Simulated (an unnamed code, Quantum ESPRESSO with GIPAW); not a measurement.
# Working through the 19F shielding tensor of KAsF6

A GIPAW calculation (PBEsol, plane-wave PAW, Quantum ESPRESSO with GIPAW in a patched development version; no macroscopic shape term) gives this shielding tensor, in ppm and Cartesian axes, for one F site of KAsF6 (atom 3; bound to AsK2; site symmetry 1):

```
    167.38     -101.00      118.93
   -100.65      105.02      -88.76
    119.38      -88.30      140.33
```

The cell is the R-3 form of a database entry, atoms relaxed, static and at 0 K.

**Task.** Find the isotropic shielding, the principal values, span and skew, and the reduced anisotropy and asymmetry.

1. The isotropic value is a third of the trace: (167.38 + 105.02 + 140.33) / 3 = 137.6 ppm.

2. Line positions depend to first order on the symmetric part alone, (σ + σᵀ)/2. The antisymmetric part, at most 0.2 ppm here, drops out. Less the isotropic value, the symmetric part is

```
     29.80     -100.82      119.16
   -100.82      -32.56      -88.53
    119.16      -88.53        2.75
```

3. For this traceless matrix D, let p = tr(D²)/6 = 11060 and q = det(D)/2 = 1162577. With φ = arccos(q / p^(3/2)) / 3 = 0.57°, the eigenvalues are 2√p cos(φ + 120°·m): 210.3, -103.4 and -107.0. So σ11 = 30.6, σ22 = 34.2 and σ33 = 347.9 ppm.

4. Span Ω = σ33 − σ11 = 317.3 ppm. Skew κ = 3(σ_iso − σ22)/Ω = 0.98.

5. In the Haeberlen order, zz is the value farthest from σ_iso (347.9), yy the nearest (34.2). The reduced anisotropy is σ_zz − σ_iso = 210.3 ppm and η = (σ_yy − σ_xx)/(σ_zz − σ_iso) = 0.02.

6. From the shielding alone, a static powder pattern of a rigid site is 317.3 ppm wide, with its peak 313.7 ppm from the most shielded edge; dipolar couplings among these abundant spins would blur it.

Measured cost of this study's runs, whether or not they are used above (PBEsol, KAsF6, 8 atoms, k-mesh 3×3×3, cutoff 55 Ry), all on 4 MPI ranks of Arm Neoverse V1, shared host:

| program | run | wall time |
| --- | --- | --- |
| Quantum ESPRESSO's pw.x | SCF | 20 s |
| Quantum ESPRESSO's gipaw.x | NMR shieldings | 2.3 min |

Each time is that of one step. Some steps read the files of earlier runs, which need not all be listed here.

[Banner, clock, file and message-heading lines were taken out of the pw.x and gipaw.x logs.]

[Logs are printed without paths, hosts, clocks, repeated set-up lines and the standing remarks that a program may print on its own settings, such as how far it seeks lower states.]

[Hosts, paths, dates, database ids (printed as entryN), source tags and the programs' standing remarks are cut or masked in the printed files.]

[This study's Quantum ESPRESSO runs used a patched development version (8.0dev).]
